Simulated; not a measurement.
# H_i (bond centre, by N) (−1) in a 54-atom cell of GaN (F-43m)

Aim: the structure, spin and electronic states of H_i (bond centre, by N) in GaN (F-43m) with charge −1. The model is a cell of 54 host atoms with 1 H put in.

Main program and level: unnamed code; plane-wave PAW DFT, r2SCAN; relaxation and single points of a defect supercell at fixed charge in a uniform background.

### Step 1. The structure

The cell holds 55 atoms: 27 Ga, 27 N and 1 H. Cell: a = 9.542 Å, b = 9.542 Å, c = 9.542 Å, α = 60.0°, β = 60.0°, γ = 60.0°. It derives from GaN (space group F-43m). Nearest the centre at fractional (0.375, 0.542, 0.375): H55 at 0.00 Å, Ga33 at 0.97 Å, N28 at 0.97 Å, N34 at 2.45 Å, N16 at 2.45 Å, N32 at 2.45 Å, Ga45 at 2.45 Å, Ga29 at 2.45 Å. The cell carries charge −1.

Structure file:

```xyz
55
Lattice="0.0000 6.7472 6.7472 6.7472 0.0000 6.7472 6.7472 6.7472 0.0000" Properties=species:S:1:pos:R:3 pbc="T T T"
Ga    0.0000    0.0000    0.0000
N     1.1245    1.1245    1.1245
Ga    2.2491    2.2491    0.0000
N     3.3736    3.3736    1.1245
Ga    4.4981    4.4981    0.0000
N     5.6227    5.6227    1.1245
Ga    2.2491    0.0000    2.2491
N     3.3736    1.1245    3.3736
Ga    4.4981    2.2491    2.2491
N     5.6227    3.3736    3.3736
Ga    6.7472    4.4981    2.2491
N     7.8717    5.6227    3.3736
Ga    4.4981    0.0000    4.4981
N     5.6227    1.1245    5.6227
Ga    6.7472    2.2491    4.4981
N     7.8717    3.3736    5.6227
Ga    8.9962    4.4981    4.4981
N    10.1208    5.6227    5.6227
Ga    0.0000    2.2491    2.2491
N     1.1245    3.3736    3.3736
Ga    2.2491    4.4981    2.2491
N     3.3736    5.6227    3.3736
Ga    4.4981    6.7472    2.2491
N     5.6227    7.8717    3.3736
Ga    2.2491    2.2491    4.4981
N     3.3736    3.3736    5.6227
Ga    4.4981    4.4981    4.4981
N     5.6227    5.6227    5.6227
Ga    6.7472    6.7472    4.4981
N     7.8717    7.8717    5.6227
Ga    4.4981    2.2491    6.7472
N     5.6227    3.3736    7.8717
Ga    6.7472    4.4981    6.7472
N     7.8717    5.6227    7.8717
Ga    8.9962    6.7472    6.7472
N    10.1208    7.8717    7.8717
Ga    0.0000    4.4981    4.4981
N     1.1245    5.6227    5.6227
Ga    2.2491    6.7472    4.4981
N     3.3736    7.8717    5.6227
Ga    4.4981    8.9962    4.4981
N     5.6227   10.1208    5.6227
Ga    2.2491    4.4981    6.7472
N     3.3736    5.6227    7.8717
Ga    4.4981    6.7472    6.7472
N     5.6227    7.8717    7.8717
Ga    6.7472    8.9962    6.7472
N     7.8717   10.1208    7.8717
Ga    4.4981    4.4981    8.9962
N     5.6227    5.6227   10.1208
Ga    6.7472    6.7472    8.9962
N     7.8717    7.8717   10.1208
Ga    8.9962    8.9962    8.9962
N    10.1208   10.1208   10.1208
H     6.1849    5.0604    6.1849
```

Known beforehand: the electronic dielectric constant, 6.01, and the static one, 10.56, computed on the host (DFPT, PBEsol, on the r2SCAN cell), and a cell off the functional's own equilibrium shifts the ionic part.

The cell's shortest repeat is 9.5 Å.

The total moment is held at 2 μB.

### Step 2. Relaxing the atoms, r2SCAN

Each atom starts 0.05 Å or so off its site in a random direction: a symmetric start keeps its symmetry, and would miss off-centre moves and Jahn–Teller distortions. Forces are taken on a 2×2×2 shifted mesh. The cell holds 1 electron more than the neutral one, with a uniform background that keeps it neutral on the whole. The moment is locked at 2 μB to get this spin state; other moments, where tried, are runs of their own.

The input, qm1_M2.relax/input.yaml:

```yaml
crystal:
  lattice:
    - [0.0, 2.2490604, 2.2490604]
    - [2.2490604, 0.0, 2.2490604]
    - [2.2490604, 2.2490604, 0.0]
  atoms:
    - { symbol: Ga, position: [0.0, 0.0, 0.0] }
    - { symbol: "N", position: [0.25, 0.25, 0.25] }
  supercell: [3, 3, 3]
  defects: [{ interstitial: { symbol: H, position: [0.375, 0.541667, 0.375] } }]
total_charge: -1
basis:
  ecutwfc: 500
  xc_grid: 2
hamiltonian:
  xc: r2scan
kpoints:
  mp_grid: { grid: [2, 2, 2], shift: [0.5, 0.5, 0.5] }
magnetization:
  spin_polarized: true
  initial_magnetization: 2
  spin_locking: { lock_magnetization: hard }
scf:
  occupations: { method: fixed }
  max_iter: 80
output:
  forces: true
  charged_corrections: { epsilon: 6.01, static_epsilon: 10.56 }
relax:
  f_tol: 0.02
  max_steps: 80
  random_displacement: { amplitude: 0.05, seed: 4798 }
checkpoint:
  write: "../qm1_M2.relax.run"
  compress: false
  write_wavefunctions: true
  write_every: 100000
```

Started as:

```
> dft run input.yaml --threads 4 --pin off --max-ram 7536MiB --backend cpu --events-out ev --progress --plain --runs-dir out
```

Numbers of over 12 decimals in the logs are rounded to 6 here.

Output:

```text
[... repeated set-up lines and file paths are left out, and long positions are rounded to six places ...]
Warning: This run holds its total moment fixed (magnetization.spin_locking.lock_magnetization: hard) and mixes its density by anderson or broyden (scf.mixing.algorithm, typed or taken by auto). [...]
Engine: dft, aarch64-unknown-linux-gnu
Pseudopotentials: kind: paw
Pseudopotential: Ga, paw, valence charge 13, recommended cutoff 500 eV (meta_gga), Ga.paw
Pseudopotential: N, paw, valence charge 5, recommended cutoff 500 eV (meta_gga), N.paw
Pseudopotential: H, paw, valence charge 1, recommended cutoff 500 eV (meta_gga), H.paw
Functional definition: r2SCAN
  parameter k0 = 0.174
  parameter k1 = 0.065
  parameter a1 = 4.9479
  exchange = r2scan_x(k0 = k0, k1 = k1, a1 = a1)
  correlation = r2scan_c
Crystal: 55 atoms, lattice volume = 614.323 Å³
Basis set: ecut = 500 eV, 15593 PW (Γ), exchange–correlation on 144×144×144 points (8 copies of the dense FFT grid, shifted against one another)
Bands: 300, of which v1, the nominal top of the filled ones, is band 244 counted from 1 (243 counted from 0)
Symmetry: 1 space group operations
k-points: 4 of 8 (time reversal used)
Non-local potential: Ga, projectors of the file, l = 0: 2, l = 1: 2, l = 2: 3, l = 3: 1
Non-local potential: N, projectors of the file, l = 0: 2, l = 1: 2, l = 2: 1
Non-local potential: H, projectors of the file, l = 0: 2, l = 1: 1
PAW form: soft (Blöchl's): semilocal exchange-correlation on the pseudo side does not see the compensation charge
PAW frozen core: Ga, regenerated for the run's functional (the file was generated under x = pbe(κ = 0.804, μ = 0.219515), c = pbe(β = 0.066725))
PAW frozen core: N, regenerated for the run's functional (the file was generated under x = pbe(κ = 0.804, μ = 0.219515), c = pbe(β = 0.066725))
PAW one-centre angular grid: Ga, 590 points (default); XC on 160 Gauss nodes
PAW one-centre angular grid: N, 302 points (default); XC on 160 Gauss nodes
PAW one-centre angular grid: H, 302 points (default); XC on 160 Gauss nodes
Initial density: superposition of atomic densities (chi_scale 0.1, normalization cell, long waves kept (reshape's long-wave potential 0.03 eV rms))
Starting moments: Σ|m| = 2 μB on 55 of 55 sites
Initial wavefunctions: pseudopotential atomic-orbital guess
Functional: x = r2scan, c = r2scan; τ floored in thin density (d = 2e-4 eV/Å³)
SCF iter   1: F=—  HF=-112760.665276 eV  |F-HF|=—  |Δ(HF+E_count)|=         —  Δρ=5.32e-2 (↑4.99e-2 ↓5.32e-2)  dr2=6.24e1  dr2_τ=2.13e0  dr2_m=1.35e-1  M=2.000 μB ∫|m|=2.057 μB  β_m=1.20  ethr=3.10e-3  ⟨swp⟩=4.8  Hψ=8268  notcnv=0  defer=415
preconditioner: auto → Resta (q_TF=auto, 2.626 Å⁻¹)  ε∞=4.4  [insulator: Δε(μ)=0.379 eV  Ē_g=17.857 eV  n_scr=168 (ndim 8)  ℏωp=33.1 eV  f_vac=0.000  ε∞_Penn≈4.4]
spin=Collinear: Resta preconditioning applied to the charge; magnetization (m = ρ↑ − ρ↓) channel mixes plain (no charge-response kernel on spin).
SCF iter   2: F=—  HF=-112751.039364 eV  |F-HF|=—  |Δ(HF+E_count)|=    9.63e0  Δρ=3.20e-2 (↑3.20e-2 ↓3.11e-2)  dr2=2.12e1  dr2_τ=1.13e-1  dr2_m=6.76e-3  M=2.000 μB ∫|m|=2.128 μB  β_m=1.20  ethr=3.10e-3  ⟨swp⟩=2.2  Hψ=3964  notcnv=0  defer=415  κ⁻¹=1.0e0(r=1)
SCF iter   3: F=—  HF=-112749.476622 eV  |F-HF|=—  |Δ(HF+E_count)|=    1.56e0  Δρ=1.56e-2 (↑1.51e-2 ↓1.56e-2)  dr2=3.25e0  dr2_τ=2.39e-2  dr2_m=1.10e-2  M=2.000 μB ∫|m|=2.107 μB  β_m=1.20  ethr=3.10e-3  ⟨swp⟩=2.0  Hψ=3940  notcnv=0  defer=416  κ⁻¹=8.5e-2(r=2)
SCF iter   4: F=—  HF=-112749.665291 eV  |F-HF|=—  |Δ(HF+E_count)|=   1.89e-1  Δρ=9.51e-3 (↑9.51e-3 ↓9.21e-3)  dr2=1.12e0  dr2_τ=1.25e-2  dr2_m=1.02e-3  M=2.000 μB ∫|m|=2.073 μB  β_m=1.20  ethr=6.65e-4  ⟨swp⟩=2.0  Hψ=4599  notcnv=0  defer=423  κ⁻¹=9.1e-3(r=3)
SCF iter   5: F=—  HF=-112749.689901 eV  |F-HF|=—  |Δ(HF+E_count)|=   2.46e-2  Δρ=1.91e-3 (↑1.91e-3 ↓1.87e-3)  dr2=5.10e-2  dr2_τ=9.75e-4  dr2_m=3.77e-3  M=2.000 μB ∫|m|=2.063 μB  β_m=1.20  ethr=2.30e-4  ⟨swp⟩=2.5  Hψ=3969  notcnv=0  defer=431  κ⁻¹=9.5e-4(r=4)
SCF iter   6: F=—  HF=-112749.715800 eV  |F-HF|=—  |Δ(HF+E_count)|=   2.59e-2  Δρ=1.37e-3 (↑1.24e-3 ↓1.37e-3)  dr2=2.09e-2  dr2_τ=1.92e-4  dr2_m=3.78e-4  M=2.000 μB ∫|m|=2.077 μB  β_m=1.20  ethr=1.04e-5  ⟨swp⟩=3.0  Hψ=3980  notcnv=0  defer=432  κ⁻¹=3.7e-4(r=5)
SCF iter   7: F=—  HF=-112749.722475 eV  |F-HF|=—  |Δ(HF+E_count)|=   6.67e-3  Δρ=8.94e-4 (↑8.94e-4 ↓8.40e-4)  dr2=9.05e-3  dr2_τ=8.20e-5  dr2_m=3.32e-5  M=2.000 μB ∫|m|=2.079 μB  β_m=1.20  ethr=4.27e-6  ⟨swp⟩=2.5  Hψ=3968  notcnv=0  defer=432  κ⁻¹=9.5e-5(r=6)
SCF iter   8: F=—  HF=-112749.727014 eV  |F-HF|=—  |Δ(HF+E_count)|=   4.54e-3  Δρ=2.88e-4 (↑2.88e-4 ↓2.55e-4)  dr2=9.36e-4  dr2_τ=1.12e-5  dr2_m=5.00e-5  M=2.000 μB ∫|m|=2.078 μB  β_m=1.20  ethr=1.85e-6  ⟨swp⟩=2.0  Hψ=4368  notcnv=0  defer=432  κ⁻¹=7.2e-6(r=7)
SCF iter   9: F=—  HF=-112749.727254 eV  |F-HF|=—  |Δ(HF+E_count)|=   2.40e-4  Δρ=1.05e-4 (↑9.78e-5 ↓1.05e-4)  dr2=1.36e-4  dr2_τ=1.60e-6  dr2_m=2.30e-6  M=2.000 μB ∫|m|=2.078 μB  β_m=1.20  ethr=1.92e-7  ⟨swp⟩=2.0  Hψ=3953  notcnv=0  defer=432  κ⁻¹=3.1e-6(r=8)
SCF iter  10: F=—  HF=-112749.727316 eV  |F-HF|=—  |Δ(HF+E_count)|=   6.16e-5  Δρ=5.42e-5 (↑5.42e-5 ↓5.17e-5)  dr2=3.14e-5  dr2_τ=4.86e-7  dr2_m=3.59e-7  M=2.000 μB ∫|m|=2.078 μB  β_m=1.20  ethr=2.80e-8  ⟨swp⟩=2.0  Hψ=3931  notcnv=0  defer=432  κ⁻¹=1.1e-6(r=8)
SCF iter  11: F=—  HF=-112749.727349 eV  |F-HF|=—  |Δ(HF+E_count)|=   3.36e-5  Δρ=2.66e-5 (↑2.66e-5 ↓2.60e-5)  dr2=6.88e-6  dr2_τ=1.35e-7  dr2_m=2.23e-7  M=2.000 μB ∫|m|=2.078 μB  β_m=1.20  ethr=2.05e-9  ⟨swp⟩=4.0  Hψ=7967  notcnv=0  κ⁻¹=2.8e-6(r=8)
SCF iter  12: F=-112749.727363 eV  HF=-112749.727362 eV  |F-HF|=1.07e-6  |Δ(HF+E_count)|=   1.23e-5  Δρ=1.06e-5 (↑1.06e-5 ↓1.01e-5)  dr2=1.20e-6  dr2_τ=1.36e-8  dr2_m=3.11e-8  M=2.000 μB ∫|m|=2.078 μB  ethr=1.41e-9  ⟨swp⟩=4.0  Hψ=7722  notcnv=0
SCF 1 converged in 12 iterations: F = -112749.727363 eV  dr2 = 1.20e-6
  greatest PAW one-centre occupation: 0.995 electrons in one spin orbital (limit 2), on the Ga atom at site 32 (counted from 0), in its partial waves of l = 2
relax step   1: F+E_penalty+E_count = -112749.72736280 eV  Δ(F+E_penalty+E_count) = +0.000e0 eV  max|allowed force component| = 2.896e1 eV/Å  Δτ_max = 0.0000 Å  (12 SCF iters, dr2 threshold 1.00e-5 eV, accepted)
[... the SCF cycles and remarks between the steps are left out from here to the last step ...]
relax step   2: F+E_penalty+E_count = -112757.51018944 eV  Δ(F+E_penalty+E_count) = -7.783e0 eV  max|allowed force component| = 1.130e1 eV/Å  Δτ_max = 0.1359 Å  (9 SCF iters, dr2 threshold 1.00e-4 eV, accepted)
[...]
SCF iter   4: F=—  HF=-112761.797912 eV  |F-HF|=—  |Δ(HF+E_count)|=   1.01e-4  Δρ=6.81e-5 (↑6.81e-5 ↓5.60e-5)  dr2=6.89e-5  dr2_τ=6.64e-7  dr2_m=4.43e-6  M=2.000 μB ∫|m|=2.111 μB  β_m=1.20  ethr=6.96e-8  ⟨swp⟩=2.0  Hψ=3958  notcnv=0  defer=404  κ⁻¹=2.0e-2(r=3)
SCF iter   5: F=—  HF=-112761.797747 eV  |F-HF|=—  |Δ(HF+E_count)|=   1.65e-4  Δρ=3.79e-5 (↑3.49e-5 ↓3.79e-5)  dr2=1.91e-5  dr2_τ=1.59e-7  dr2_m=3.39e-7  M=2.000 μB ∫|m|=2.112 μB  β_m=1.20  ethr=1.41e-8  ⟨swp⟩=2.6  Hψ=3961  notcnv=0  defer=396  κ⁻¹=6.0e-3(r=4)
SCF iter   6: F=—  HF=-112761.797753 eV  |F-HF|=—  |Δ(HF+E_count)|=   6.33e-6  Δρ=2.03e-5 (↑2.03e-5 ↓1.68e-5)  dr2=5.16e-6  dr2_τ=4.89e-8  dr2_m=2.29e-7  M=2.000 μB ∫|m|=2.112 μB  β_m=1.20  ethr=3.92e-9  ⟨swp⟩=2.2  Hψ=3956  notcnv=0  defer=397  κ⁻¹=1.7e-3(r=5)
SCF iter   7: F=—  HF=-112761.797756 eV  |F-HF|=—  |Δ(HF+E_count)|=   2.71e-6  Δρ=9.41e-6 (↑9.41e-6 ↓8.77e-6)  dr2=1.49e-6  dr2_τ=8.37e-9  dr2_m=5.19e-9  M=2.000 μB ∫|m|=2.111 μB  β_m=1.20  ethr=1.06e-9  ⟨swp⟩=2.1  Hψ=3957  notcnv=0  defer=396  κ⁻¹=2.5e-4(r=6)
SCF iter   8: F=—  HF=-112761.797756 eV  |F-HF|=—  |Δ(HF+E_count)|=   5.48e-7  Δρ=4.51e-6 (↑4.21e-6 ↓4.51e-6)  dr2=3.15e-7  dr2_τ=1.79e-9  dr2_m=3.61e-9  M=2.000 μB ∫|m|=2.111 μB  β_m=1.20  ethr=3.05e-10  ⟨swp⟩=2.0  Hψ=3956  notcnv=0  defer=397  κ⁻¹=7.1e-5(r=7)
SCF iter   9: F=—  HF=-112761.797756 eV  |F-HF|=—  |Δ(HF+E_count)|=   9.19e-8  Δρ=1.96e-6 (↑1.96e-6 ↓1.56e-6)  dr2=7.40e-8  dr2_τ=5.90e-10  dr2_m=2.10e-9  M=2.000 μB ∫|m|=2.111 μB  β_m=1.20  ethr=2.05e-11  ⟨swp⟩=4.0  Hψ=6669  notcnv=0  κ⁻¹=1.4e-5(r=8)
SCF iter  10: F=-112761.797756 eV  HF=-112761.797756 eV  |F-HF|=1.15e-8  |Δ(HF+E_count)|=   2.01e-8  Δρ=7.37e-7 (↑7.37e-7 ↓6.94e-7)  dr2=8.94e-9  dr2_τ=9.29e-11  dr2_m=3.97e-10  M=2.000 μB ∫|m|=2.111 μB  ethr=1.52e-11  ⟨swp⟩=4.0  Hψ=6428  notcnv=0
SCF 11 converged in 10 iterations: F = -112761.797756 eV  dr2 = 8.94e-9
relax step  11: F+E_penalty+E_count = -112761.79775623 eV  Δ(F+E_penalty+E_count) = -7.634e-4 eV  max|allowed force component| = 1.504e-2 eV/Å  Δτ_max = 0.0135 Å  (10 SCF iters, accepted)
NSCF: frozen V_eff on 4 k-points
the band table was solved once a step of the walk had ended and its energy, with any forces and stress, was formed, with the checks that follow a solve (9307 applications of the Hamiltonian). They found nothing against the state; [...]
iter 1 solved again at ethr=1.84e-12 eV; its pass at ethr=3.10e-3 eV (dr2=8.96e-9 eV) is discarded
SCF iter   1: F=—  HF=-112761.797756 eV  |F-HF|=—  |Δ(HF+E_count)|=         —  Δρ=7.36e-7 (↑7.36e-7 ↓6.93e-7)  dr2=8.92e-9  dr2_τ=9.30e-11  dr2_m=3.97e-10  M=2.000 μB ∫|m|=2.111 μB  β_m=1.20  ethr=1.84e-12  ⟨swp⟩=2.0  Hψ=8084  notcnv=0
SCF iter   2: F=-112761.797756 eV  HF=-112761.797756 eV  |F-HF|=6.04e-9  |Δ(HF+E_count)|=   7.42e-9  Δρ=4.98e-7 (↑4.95e-7 ↓4.98e-7)  dr2=5.61e-9  dr2_τ=3.40e-11  dr2_m=2.11e-11  M=2.000 μB ∫|m|=2.111 μB  ethr=1.83e-12  ⟨swp⟩=3.0  Hψ=4845  notcnv=0
SCF 12 converged in 2 iterations: F = -112761.797756 eV  dr2 = 5.61e-9
NSCF: frozen V_eff on 4 k-points
the band table was solved once a step of the walk had ended and its energy, with any forces and stress, was formed, with the checks that follow a solve (7221 applications of the Hamiltonian). They found nothing against the state; [...]
SCF converged after 2 iterations
Stability not checked: this state was not tested for a lower state beside it, because the mixer in use, unlike msr1, does not test its closes by its own steps (another_mixer; see scf.mixing.algorithm and scf.lower_state_search)
Magnetization: 2.0000 μB (245.0000 up, 243.0000 down)
Absolute magnetization: 2.0986 μB (∫|ρ↑−ρ↓|, with the PAW one-centre terms)
Spin contamination: 0.0064 ħ² per cell (⟨S²⟩ above its minimum at these occupations)
Per-site moments (μB) at R_I (Å): [(0.00223683, 0.796398), (0.039445, 0.793717), (0.00881317, 0.799062), [... 52 left out ...]
Free energy (F): -112761.797756 eV
Harris-Foulkes:  -112761.797756 eV  (|F-HF|=6.04e-9)
Internal energy: -112761.797756 eV  (E = F + TS)
E sigma→0 (E₀):  -112761.797756 eV
Fermi energy:    12.639666 (↑ 12.982839, ↓ 9.413468) eV
--- Per-component energies (eV) ---
  E_band       = -388.623999
  E_kinetic    = 6717.985056
  E_local      = -52795.570160  (includes V_loc(G=0)·N_el)
  E_nonlocal   = 12867.172976
  E_hartree    = 24361.562916
  E_xc         = -3314.122491
  E_vxc        = -3916.500250  (∫ρ·V_xc dr)
  E_paw        = -57700.793595  (= ΣΔE_a)
  E_vpaw       = -12199.458196  (= ΣTr[D̂ρ^β])
  E_aug_tail   = -0.001011  (compensation charges beyond the density's cutoff)
  E_vtau       = 214.622775  (kinetic-family band-sum trace: ∫τ·v_τ [+ j·A + Jᵃ·Aᵃ] dr)
  E_ewald      = -42879.600316
  E_core_change = -18.431130  (= ΣΔE_core)
  E_smearing   = -0.000000  (= −TS)
  E_closure    = 0.000000  (closes the sum)
  E_deformation_potential = -18.118903  (in the stress; not in F)
  Σ components = -112761.797756   (vs F -112761.797756, Δ=0.00e0)
--- Forces (eV/Å), atoms counted from 1 ---
  atom   1  Ga    -0.00270257    -0.00433276    -0.00309259
  atom   2  N      0.00119178     0.00955938     0.00076147
  [... 13 atoms left out ...]
  atom  16  N     -0.00575069     0.00648960     0.01324920
  [... 10 atoms left out ...]
  atom  27  Ga     0.00409279    -0.00402462     0.00424168
  atom  28  N      0.00149592    -0.00169180     0.00116759
  atom  29  Ga     0.00474631    -0.00291614     0.00382259
  [... 2 atoms left out ...]
  atom  32  N      0.01504464     0.00554643    -0.00397561
  atom  33  Ga     0.00423868    -0.00507933     0.00405248
  atom  34  N     -0.00675174    -0.01422914    -0.00593223
  [... 10 atoms left out ...]
  atom  45  Ga     0.00462665    -0.00389546     0.00353065
  [... 5 atoms left out ...]
  atom  51  Ga    -0.00658905     0.00162219     0.00133605
  [... 3 atoms left out ...]
  atom  55  H      0.00803768    -0.00721931     0.00708457
  max |Σ_I F_I| component: 2.18e-3 eV/Å
--- Charged-cell corrections in eV (Makov–Payne, q = -1.000 e, ε = 10.560) ---
  F (periodic)     = -112761.797756  (uncorrected; the corrections below are reported, never added to it)
  E_corr1          = +0.231650  (monopole, q²α_M/2εL)
  F Makov-Payne    = -112761.566107  (F + E_corr1; no measured alignment; for a localised charge, not one spread in a band: unchecked)
  no potential alignment in this run, which stands beside a crystal: run the host's input off dft write-host-input, and read the two finished runs by dft place-levels (neither reads a slab, a wire or a sheet, whose cell leaves a vacuum)
--- Band table (eV; the first three rows and the last of 8) ---
  k-point 0 ↑: bands = ["-7.5301", "-7.1485", "-6.7895", "-6.6192", [... 292 left out ...] "19.6389", "19.6557", "19.9175", "20.1454"]
  k-point 1 ↑: bands = ["-7.4773", "-7.0567", "-6.9031", "-6.7609", [... 292 left out ...] "19.2351", "19.3597", "19.5731", "19.6296"]
  [... further k-points left out ...]
--- Relaxed structure (11 steps of the walk, 9 accepted, 0 SCFs on fresh bases) ---
  F+E_penalty+E_count = -112761.79775623 eV   max|allowed force component| = 1.504e-2 eV/Å
  atoms:
    - { symbol: Ga, position: [-0.000265, 0.001319, -0.000241] }
    - { symbol: N, position: [0.079398, 0.089724, 0.079421] }
    [... 13 atoms left out ...]
    - { symbol: N, position: [0.069103, 0.754941, 0.421698] }
    [... 10 atoms left out ...]
    - { symbol: Ga, position: [0.333489, 0.324138, 0.333514] }
    - { symbol: N, position: [0.432860, 0.369006, 0.432854] }
    - { symbol: Ga, position: [0.333512, 0.324148, 0.676487] }
    [... 2 atoms left out ...]
    - { symbol: N, position: [0.421665, 0.754920, 0.069144] }
    - { symbol: Ga, position: [0.310119, 0.737453, 0.310158] }
    - { symbol: N, position: [0.421904, 0.755031, 0.421948] }
    [... 10 atoms left out ...]
    - { symbol: Ga, position: [0.676499, 0.324124, 0.333531] }
    [... 5 atoms left out ...]
    - { symbol: Ga, position: [0.666815, 0.666539, 0.333877] }
    [... 3 atoms left out ...]
    - { symbol: H, position: [0.388355, 0.503251, 0.388283] }
```

Wall time 27 min (4 threads of Arm Neoverse V1, shared host); peak memory 6.2 GiB.

Step by step:

```csv
step,energy less that of the first step (eV),largest force component (eV/Å)
1,0.0000,28.9595
2,-7.7828,11.3036
3,-10.9935,3.9919
4,-11.8805,0.7270
5,-11.8986,0.4141
6,-12.0092,0.3052
7,-11.9578,0.5547
8,-12.0577,0.1466
9,-12.0567,0.3159
10,-12.0696,0.0400
11,-12.0704,0.0150
```

Relaxation steps 7, 9 were tried and not accepted.

The atoms that moved most (Å, from the sites as typed, ahead of the random displacement, the mean shift of all atoms taken out):

```csv
atom,dx,dy,dz,length
Ga33,0.320,-0.319,0.320,0.554
N28,-0.213,0.213,-0.213,0.369
H55,-0.171,0.174,-0.170,0.297
N34,0.069,0.065,0.068,0.117
N16,0.066,-0.068,-0.064,0.114
N32,-0.064,-0.068,0.066,0.114
Ga27,-0.062,-0.004,-0.062,0.088
Ga45,-0.062,0.062,0.003,0.087
```

The largest force component ends at 0.0150 eV/Å, within the tolerance of 0.02 eV/Å. The energy fell by 12.07 eV, counted from the randomly displaced start.

Neighbours of H55 at the end:

```csv
atom,distance (Å)
N28,1.046
Ga33,1.825
Ga45,2.348
Ga29,2.348
Ga27,2.352
N34,2.761
N32,2.761
N16,2.762
```

(Continued in part 2 of 2.)

[Logs are printed without paths, hosts, clocks, repeated set-up lines and the standing remarks that a program may print on its own settings, such as how far it seeks lower states.]

[Hosts, paths, dates, database ids (printed as entryN), source tags and the programs' standing remarks are cut or masked in the printed files.]

[A defect's name tells the site on which it was built; relaxed atoms can leave that site.]

[For some hosts the program warned that the k-mesh of the response run may be too coarse for force constants and the static dielectric constant; such warnings are not shown here.]
